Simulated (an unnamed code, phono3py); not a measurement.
# Heat carried by phonons in SrCl2 (Fm-3m), part 4 of 6

Aim: the lattice thermal conductivity of SrCl2 against temperature, and which phonons carry it.

Experimental results on record:
- thermal conductivity 2.3 W/m/K near room temperature (given in “Predicting the lattice thermal conductivity of solids by solving the Boltzmann transport equation: AFLOW - AAPL an automated, accurate and efficient framework”, 2017, arXiv:1611.05481)

unnamed code; DFT RPBE, scalar-relativistic, plane waves, PAW.

So far, highest frequency (cm⁻¹): step 7 (stability check by linear response) 206. The relaxed cell has a = 7.181 Å (conventional setting).

### 8. Third-order constants on small settings

A small supercell and a short cutoff cost little, and show how far such settings carry.

Input file input.yaml:

```yaml
crystal:
  lattice:
    - [0.0, 3.5907492735, 3.5907492735]
    - [3.5907492735, 0.0, 3.5907492735]
    - [3.5907492735, 3.5907492735, 0.0]
  atoms:
    - { symbol: Sr, position: [0.0, 0.0, 0.0] }
    - { symbol: Cl, position: [0.25, 0.25, 0.25] }
    - { symbol: Cl, position: [0.75, 0.75, 0.75] }
kpoints:
  mp_grid: { grid: [4, 4, 4] }
hamiltonian:
  xc: rpbe
scf:
  occupations: { method: fixed }
output:
  eigenvalues: true
phonons:
  method: fd
  dielectric: true
  qmesh: [4, 4, 4]
  temperatures: { t_max: 1000, t_step: 50 }
  qpath:
    path:
      - [[0.0, 0.0, 0.0], [0.5, 0.0, 0.5], [0.625, 0.25, 0.625]]
      - [[0.375, 0.375, 0.75], [0.0, 0.0, 0.0], [0.5, 0.5, 0.5], [0.5, 0.25, 0.75], [0.5, 0.0, 0.5]]
    npoints: 10
  third_order: { supercell: [2, 2, 2], pair_cutoff: 3.26 }
  lattice_thermal_conductivity:
    qmesh: [9, 9, 9]
    temperatures: [50.0, 100.0, 150.0, 200.0, 300.0, 400.0, 500.0, 600.0, 800.0]
    isotope_mass_variance:
      - { species: Cl, variance: 0.0005827 }
      - { species: Sr, variance: 6.1e-05 }
```

Launch:

```
> dft run input.yaml --threads 4 --pin off --max-ram 16384MiB --backend cpu --events-out ev --progress --plain --runs-dir out
```

Numbers of over 12 decimals in the logs are rounded to 6 here.

The log of the run:

```text
[...]
Warning: phonons.dielectric: true without phonons.rigid_motions: the static dielectric tensor ε⁰ will be withheld (ε∞, Z* and the rows of modes are given); for a crystal or a slab, whose only rigid motions are the translations, set phonons.rigid_motions: translations
[...]
Crystal: 12 atoms, lattice volume = 370.378 Å³
Basis set: ecut = 420 eV, 7233 PW (Γ), FFT grids on a1, a2, −2a1−2a2+a3, exchange–correlation on 72×100×144 points (8 copies of the dense FFT grid, shifted against one another)
Bands: 60, of which v1, the nominal top of the filled ones, is band 48 counted from 1 (47 counted from 0)
Symmetry: 32 space group operations
k-points: 9 of 16
[...]
SCF iter   1: F=—  HF=-22899.958612 eV  |F-HF|=—  |Δ(HF+E_count)|=         —  Δρ=8.48e-8  dr2=1.14e-11  ethr=1.00e-12  ⟨swp⟩=3.0  Hψ=1360  notcnv=0
[...]
SCF iter   2: F=-22899.958612 eV  HF=-22899.958612 eV  |F-HF|=2.91e-11  |Δ(HF+E_count)|=  2.55e-11  Δρ=4.61e-8  dr2=3.09e-12  ethr=1.00e-12  ⟨swp⟩=4.1  Hψ=1609  notcnv=0
SCF 1 converged in 2 iterations: F = -22899.958612 eV  dr2 = 3.09e-12
[...]
Crystal: 3 atoms, lattice volume = 92.595 Å³
Basis set: ecut = 420 eV, 1837 PW (Γ), exchange–correlation on 72×72×72 points (8 copies of the dense FFT grid, shifted against one another)
Bands: 16, of which v1, the nominal top of the filled ones, is band 12 counted from 1 (11 counted from 0)
Symmetry: 48 space group operations
k-points: 13 of 64 (irreducible under 8 space group operations, time reversal used)
[...]
SCF iter   3: F=-5724.989653 eV  HF=-5724.989653 eV  |F-HF|=2.73e-12  |Δ(HF+E_count)|=  4.55e-12  Δρ=1.23e-7  dr2=4.79e-12  ethr=1.00e-12  ⟨swp⟩=1.0  Hψ=468  notcnv=0
SCF 2 converged in 3 iterations: F = -5724.989653 eV  dr2 = 4.79e-12
[...]
Symmetry: 1 space group operations
k-points: 10 of 16 (time reversal used)
[...]
SCF iter   7: F=-22899.958604 eV  HF=-22899.958604 eV  |F-HF|=3.64e-12  |Δ(HF+E_count)|=  2.55e-11  Δρ=1.98e-8  dr2=2.19e-12  ethr=1.00e-12  ⟨swp⟩=6.0  Hψ=2888  notcnv=0
SCF 3 converged in 7 iterations: F = -22899.958604 eV  dr2 = 2.19e-12
[...]
SCF iter   6: F=-22899.958604 eV  HF=-22899.958604 eV  |F-HF|=7.28e-12  |Δ(HF+E_count)|=  1.24e-10  Δρ=2.87e-8  dr2=4.54e-12  ethr=1.00e-12  ⟨swp⟩=6.0  Hψ=3210  notcnv=0
SCF 4 converged in 6 iterations: F = -22899.958604 eV  dr2 = 4.54e-12
[...]
SCF iter   5: F=-22899.958604 eV  HF=-22899.958604 eV  |F-HF|=1.46e-11  |Δ(HF+E_count)|=  1.13e-10  Δρ=2.87e-8  dr2=1.36e-12  ethr=1.00e-12  ⟨swp⟩=6.0  Hψ=2733  notcnv=0
SCF 5 converged in 5 iterations: F = -22899.958604 eV  dr2 = 1.36e-12
Basis set: ecut = 420 eV, 7247 PW (Γ), FFT grids on a1, a2, −a1+2a2+a3, exchange–correlation on 72×120×120 points (8 copies of the dense FFT grid, shifted against one another)
Symmetry: 16 space group operations
k-points: 7 of 16
SCF iter   1: F=—  HF=-22899.958611 eV  |F-HF|=—  |Δ(HF+E_count)|=         —  Δρ=8.70e-8  dr2=9.79e-12  ethr=1.00e-12  ⟨swp⟩=3.0  Hψ=1041  notcnv=0
[...]
SCF iter   2: F=-22899.958611 eV  HF=-22899.958611 eV  |F-HF|=1.82e-11  |Δ(HF+E_count)|=  4.00e-11  Δρ=4.83e-8  dr2=2.98e-12  ethr=1.00e-12  ⟨swp⟩=4.0  Hψ=1225  notcnv=0
SCF 6 converged in 2 iterations: F = -22899.958611 eV  dr2 = 2.98e-12
Symmetry: 2 space group operations
k-points: 7 of 16 (time reversal used)
[...]
SCF iter   7: F=-22899.958601 eV  HF=-22899.958601 eV  |F-HF|=3.64e-12  |Δ(HF+E_count)|=  3.64e-11  Δρ=2.12e-8  dr2=1.94e-12  ethr=1.00e-12  ⟨swp⟩=6.0  Hψ=2093  notcnv=0
SCF 7 converged in 7 iterations: F = -22899.958601 eV  dr2 = 1.94e-12
[...]
SCF iter   7: F=-22899.958605 eV  HF=-22899.958605 eV  |F-HF|=3.64e-12  |Δ(HF+E_count)|=  1.46e-11  Δρ=1.92e-8  dr2=1.85e-12  ethr=1.00e-12  ⟨swp⟩=6.0  Hψ=2800  notcnv=0
SCF 8 converged in 7 iterations: F = -22899.958605 eV  dr2 = 1.85e-12
[...]
SCF 9 converged in 6 iterations: F = -22899.958604 eV  dr2 = 4.92e-12
[...]
SCF 10 converged in 9 iterations: F = -22899.958604 eV  dr2 = 2.10e-12
[...]
SCF 11 converged in 6 iterations: F = -22899.958604 eV  dr2 = 4.26e-12
[...]
SCF 12 converged in 9 iterations: F = -22899.958604 eV  dr2 = 7.92e-13
Basis set: ecut = 420 eV, 7233 PW (Γ), FFT grids on a1, a2, −2a1+2a2+a3, exchange–correlation on 72×72×200 points (8 copies of the dense FFT grid, shifted against one another)
Symmetry: 64 space group operations
k-points: 6 of 16
[...]
SCF 13 converged in 2 iterations: F = -22899.958612 eV  dr2 = 1.15e-11
[...]
SCF 14 converged in 7 iterations: F = -22899.958603 eV  dr2 = 2.68e-12
[...]
SCF 15 converged in 6 iterations: F = -22899.958604 eV  dr2 = 3.98e-12
Basis set: ecut = 420 eV, 7209 PW (Γ), FFT grids on a1, a2, 2a1−a2+a3, exchange–correlation on 120×100×100 points (8 copies of the dense FFT grid, shifted against one another)
k-points: 5 of 16
[...]
SCF 16 converged in 2 iterations: F = -22899.958612 eV  dr2 = 1.10e-12
[...]
SCF 17 converged in 7 iterations: F = -22899.958604 eV  dr2 = 2.19e-12
k-points: 8 of 16 (time reversal used)
[...]
SCF 18 converged in 6 iterations: F = -22899.958605 eV  dr2 = 3.63e-12
[...]
SCF 19 converged in 3 iterations: F = -22899.958605 eV  dr2 = 2.97e-12
Basis set: ecut = 420 eV, 7279 PW (Γ), FFT grids on a1, a2, −a1−a2+a3, exchange–correlation on 72×72×240 points (8 copies of the dense FFT grid, shifted against one another)
k-points: 4 of 16
[...]
SCF 20 converged in 2 iterations: F = -22899.958611 eV  dr2 = 1.02e-11
[...]
SCF 21 converged in 7 iterations: F = -22899.958604 eV  dr2 = 1.79e-12
[...]
SCF 22 converged in 6 iterations: F = -22899.958604 eV  dr2 = 4.54e-12
[...]
SCF 23 converged in 8 iterations: F = -22899.958604 eV  dr2 = 5.67e-12
[...]
SCF 38 converged in 7 iterations: F = -45799.914985 eV  dr2 = 4.83e-10
[...]
SCF iter   7: F=-45799.914769 eV  HF=-45799.914769 eV  |F-HF|=2.33e-10  |Δ(HF+E_count)|=   4.37e-9  Δρ=2.18e-7  dr2=4.97e-10  ethr=1.00e-12  ⟨swp⟩=5.0  Hψ=2760  notcnv=0
SCF 39 converged in 7 iterations: F = -45799.914769 eV  dr2 = 4.97e-10
[...]
SCF iter   7: F=-45799.913021 eV  HF=-45799.913021 eV  |F-HF|=1.46e-10  |Δ(HF+E_count)|=   4.89e-9  Δρ=1.49e-7  dr2=2.31e-10  ethr=1.00e-12  ⟨swp⟩=5.0  Hψ=2299  notcnv=0
SCF 40 converged in 7 iterations: F = -45799.913021 eV  dr2 = 2.31e-10
[...]
SCF iter   7: F=-45799.915123 eV  HF=-45799.915123 eV  |F-HF|=8.00e-11  |Δ(HF+E_count)|=   2.57e-9  Δρ=1.08e-7  dr2=1.20e-10  ethr=1.00e-12  ⟨swp⟩=4.7  Hψ=2573  notcnv=0
SCF 41 converged in 7 iterations: F = -45799.915123 eV  dr2 = 1.20e-10
[...]
SCF iter   7: F=-45799.915231 eV  HF=-45799.915231 eV  |F-HF|=3.13e-10  |Δ(HF+E_count)|=   4.07e-9  Δρ=2.17e-7  dr2=4.86e-10  ethr=1.00e-12  ⟨swp⟩=5.0  Hψ=2760  notcnv=0
SCF 42 converged in 7 iterations: F = -45799.915231 eV  dr2 = 4.86e-10
[...]
SCF iter   7: F=-45799.915017 eV  HF=-45799.915017 eV  |F-HF|=2.62e-10  |Δ(HF+E_count)|=   4.17e-9  Δρ=2.23e-7  dr2=5.14e-10  ethr=1.00e-12  ⟨swp⟩=5.0  Hψ=3680  notcnv=0
SCF 43 converged in 7 iterations: F = -45799.915017 eV  dr2 = 5.14e-10
[...]
SCF iter   7: F=-45799.914938 eV  HF=-45799.914938 eV  |F-HF|=2.84e-10  |Δ(HF+E_count)|=   4.36e-9  Δρ=2.09e-7  dr2=4.51e-10  ethr=1.00e-12  ⟨swp⟩=5.0  Hψ=3680  notcnv=0
SCF 44 converged in 7 iterations: F = -45799.914938 eV  dr2 = 4.51e-10
[...]
SCF iter   7: F=-45799.914724 eV  HF=-45799.914724 eV  |F-HF|=3.35e-10  |Δ(HF+E_count)|=   4.41e-9  Δρ=2.25e-7  dr2=5.18e-10  ethr=1.00e-12  ⟨swp⟩=5.0  Hψ=2760  notcnv=0
SCF 45 converged in 7 iterations: F = -45799.914724 eV  dr2 = 5.18e-10
SCF converged after 2 iterations
Free energy (F): -22899.958612 eV
[...]
Internal energy: -22899.958612 eV  (E = F + TS)
E sigma→0 (E₀):  -22899.958612 eV
Fermi energy:    2.435805 eV
[...]
--- Band table (eV; the first three rows and the last of 9) ---
  k-point 0: bands = [... 44 lower, 2.1407, 2.2047, 2.2047, 2.4358, 7.7688, 8.1889, 8.7035, 8.7035, ... 8 higher]
  k-point 1: bands = [... 44 lower, 1.9401, 1.9401, 2.0453, 2.0453, 8.7027, 8.7027, 8.8240, 8.8240, ... 8 higher]
  k-point 2: bands = [... 44 lower, 2.1493, 2.1493, 2.1493, 2.1493, 8.6106, 8.6106, 9.1901, 9.1901, ... 8 higher]
  k-point 8: bands = [... 44 lower, 2.1823, 2.1823, 2.3510, 2.3510, 8.8209, 8.8209, 9.2172, 9.2172, ... 8 higher]
--- Phonons: 17 displaced members + 5 references (amplitude of the first 0.0025 Å, Σ member SCF iterations 112) ---
  ASR residual: 5.672e-4 → 0.000e0 eV/Å²; symmetrization residual: 7.768e-5 eV/Å²
  largest component of a force at the reference: 2.8e-8 eV/Å
  ASR residual per site (eV/Å²): 5.67e-4 2.51e-4 2.51e-4
  Γ frequencies (cm⁻¹): 0.00 0.00 0.00 107.06 107.06 107.06 159.08 159.08 159.08
  Unit cell's response to a homogeneous field, on a k mesh of 4×4×4: 1 representative field direction (Σ response iterations 8)
  ε∞ (high-frequency dielectric tensor):
        2.743242    -0.000000    -0.000000
        0.000000     2.743242    -0.000000
        0.000000     0.000000     2.743242
  ε⁰ (static dielectric tensor): not given — the deck does not say what the cell's rigid motions are, and on a molecule in a box or a wire the rigid rotations would enter the sum over the modes at Γ. For a crystal or a slab, whose only rigid motions are the translations, set phonons.rigid_motions: translations.
  Born effective charges Z* (e; rows j = field, columns β = displacement):
    site 0:
         2.51176    0.00000    0.00000
         0.00000    2.51176    0.00000
         0.00000   -0.00000    2.51176
    site 1:
        -1.25588   -0.00000    0.00000
        -0.00000   -1.25588   -0.00000
         0.00000    0.00000   -1.25588
    site 2:
        -1.25588   -0.00000    0.00000
        -0.00000   -1.25588   -0.00000
         0.00000    0.00000   -1.25588
  Z* charge neutrality: 8.050e-5 e pre-enforcement
  k-mesh period / interband length: 20.3 Å / 1.17 Å = 17.41 at k = (0.0000, 0.0000, 0.0000), direct gap 5.628 eV — 14 or more, which is no proof of convergence
  optical modes at Γ without the LO–TO term, one row a degenerate level:
      ω (cm⁻¹)  modes    IR ((D/Å)²/amu)
        107.06      3            11.1423
        159.08      3             0.0000
  optical modes at Γ + LO–TO along q̂ = [1.0000, 0.0000, 0.0000]:
      ω (cm⁻¹)  modes    IR ((D/Å)²/amu)
        107.06      2             7.4282
        159.08      3             0.0000
        206.51      1             3.7141
  optical modes at Γ + LO–TO along q̂ = [0.0000, 1.0000, 0.0000]:
      ω (cm⁻¹)  modes    IR ((D/Å)²/amu)
        107.06      2             7.4282
        159.08      3             0.0000
        206.51      1             3.7141
  optical modes at Γ + LO–TO along q̂ = [0.0000, 0.0000, 1.0000]:
      ω (cm⁻¹)  modes    IR ((D/Å)²/amu)
        107.06      2             7.4282
        159.08      3             0.0000
        206.51      1             3.7141
--- Phonons (by wavevector): 8 wavevectors in 5 supercells ---
  supercell 1 (4 cells, vectors [1, 0, 0], [-1, 1, 1], [0, 0, 4] in multiples of the cell's): 3 displaced members by 0.0025 Å; free energy -22899.958612 eV; taken off its force constants: by the sum rule 3.2e-4, by the symmetrisation 7.0e-5 eV/Å²
  symmetry images taken by strict's conditions (phonons.symmetry_images: auto; settled by no image being taken that strict refuses)
[...]
q = [0.0000, 0.0000, 0.0000] (star 1, supercell 1; hermiticity 4.48e-18, symmetrization 1.28e-5): -0.00 -0.00 0.00 107.06 107.06 107.06 159.08 159.08 159.08
[...]
joined force constants: q→R imaginary residual 5.37e-18
[...]
--- Third-order force constants: 21 member SCFs in a 2×2×2 supercell (pair cutoff 3.260 Å, amplitude 0.03 Å, SCF threshold 1.00e-9 eV, Σ member SCF iterations 147) ---
[...]
51 force-constant blocks with the first atom in the home cell, fitted with 9 parameters over 4 symmetry orbits; no atom triplet left out
  sum-rule residual: 4.573e-1 → 4.403e-15 eV/Å³; symmetrization residual: 9.273e-4 eV/Å³; largest sum-rule correction relative to its orbit: 1.174e-1, on the orbit of the block of home site 1 with site 1 of cell (0, 0, 0) and site 1 of cell (0, 0, 0), whose norm before the correction was 9.921e0 eV/Å³
--- Lattice thermal conductivity: 9×9×9 mesh (35 irreducible points), tetrahedron method ---
  three-phonon and isotope scattering only; four-phonon, boundary and, in a metal, phonon-electron scattering are left out
  each conductivity is what the modes' populations carry and what the coherences between them add
  conductivity (a third of the tensor's trace), W/(m K), in the relaxation-time approximation and from the full solution:
       T (K)   relaxation time   full solution  iterations             ending  least Ritz value
       50.00            7.4569          7.4978           6          converged          7.665e-1
      100.00            3.4848          3.4961           6          converged          7.790e-1
      150.00            2.3842          2.3899           6          converged          7.806e-1
      200.00            1.8471          1.8508           6          converged          7.809e-1
      300.00            1.3114          1.3136           6          converged          7.810e-1
      400.00            1.0414          1.0429           6          converged          7.809e-1
      500.00            0.8771          0.8783           6          converged          7.808e-1
      600.00            0.7658          0.7667           6          converged          7.808e-1
      800.00            0.6228          0.6235           6          converged          7.807e-1
```

The job ended after 3.7 min (4 threads of Arm Neoverse V1, shared host; peak memory 2.2 GiB; 14 min of CPU time).

Numbers from this step:

```yaml
zero_point_energy: 0.06378 eV/cell
highest_frequency: 206.5 cm⁻¹
kappa_at_300_k_relaxation_time: 1.311 W/m/K
kappa_at_300_k_full_solution: 1.314 W/m/K
dipole_term: run
mean_free_path_at_half_of_kappa: 3.79 nm
share_of_kappa_above_the_three_lowest_branches: 0.252
third_order_blocks: 51
periodic_aliases_dropped: 0
largest_relative_sum_rule_correction: 0.1174
displaced_cells_third_order: 21
```

W/m/K. Kappa, by row:

| T (K) | RTA xx | RTA yy | RTA zz | full xx | full yy | full zz | coherence part xx | coherence part yy | coherence part zz | ending | iterations | least Ritz value |
| --- | --- | --- | --- | --- | --- | --- | --- | --- | --- | --- | --- | --- |
| 50 | 7.457 | 7.457 | 7.457 | 7.498 | 7.498 | 7.498 | 0.1198 | 0.1198 | 0.1198 | converged | 6 | 0.767 |
| 100 | 3.485 | 3.485 | 3.485 | 3.496 | 3.496 | 3.496 | 0.1943 | 0.1943 | 0.1943 | converged | 6 | 0.779 |
| 150 | 2.384 | 2.384 | 2.384 | 2.39 | 2.39 | 2.39 | 0.218 | 0.218 | 0.218 | converged | 6 | 0.781 |
| 200 | 1.847 | 1.847 | 1.847 | 1.851 | 1.851 | 1.851 | 0.2271 | 0.2271 | 0.2271 | converged | 6 | 0.781 |
| 300 | 1.311 | 1.311 | 1.311 | 1.314 | 1.314 | 1.314 | 0.2327 | 0.2327 | 0.2327 | converged | 6 | 0.781 |
| 400 | 1.041 | 1.041 | 1.041 | 1.043 | 1.043 | 1.043 | 0.2324 | 0.2324 | 0.2324 | converged | 6 | 0.781 |
| 500 | 0.8771 | 0.8771 | 0.8771 | 0.8783 | 0.8783 | 0.8783 | 0.2299 | 0.2299 | 0.2299 | converged | 6 | 0.781 |
| 600 | 0.7658 | 0.7658 | 0.7658 | 0.7667 | 0.7667 | 0.7667 | 0.2263 | 0.2263 | 0.2263 | converged | 6 | 0.781 |
| 800 | 0.6228 | 0.6228 | 0.6228 | 0.6235 | 0.6235 | 0.6235 | 0.2181 | 0.2181 | 0.2181 | converged | 6 | 0.781 |

This rung gives 1.31 W/(m K) at 300 K by relaxation time, but with 24 atoms, 1 neighbour distance inside the cutoff and a 9×9×9 mesh it is a test, not the conductivity of the crystal.

(Continued in part 5 of 6.)

[Logs are printed without paths, hosts, clocks, repeated set-up lines and the standing remarks that a program may print on its own settings, such as how far it seeks lower states.]

[Hosts, paths, dates, database ids (printed as entryN), source tags and the programs' standing remarks are cut or masked in the printed files.]

[A step with changed settings may run another functional than the one named; its input shows which.]

[Pressures of single members of a volume series are the stress at the run's cutoff; with an incomplete basis they can lie off −dE/dV of the same runs, and they are not shown converged.]
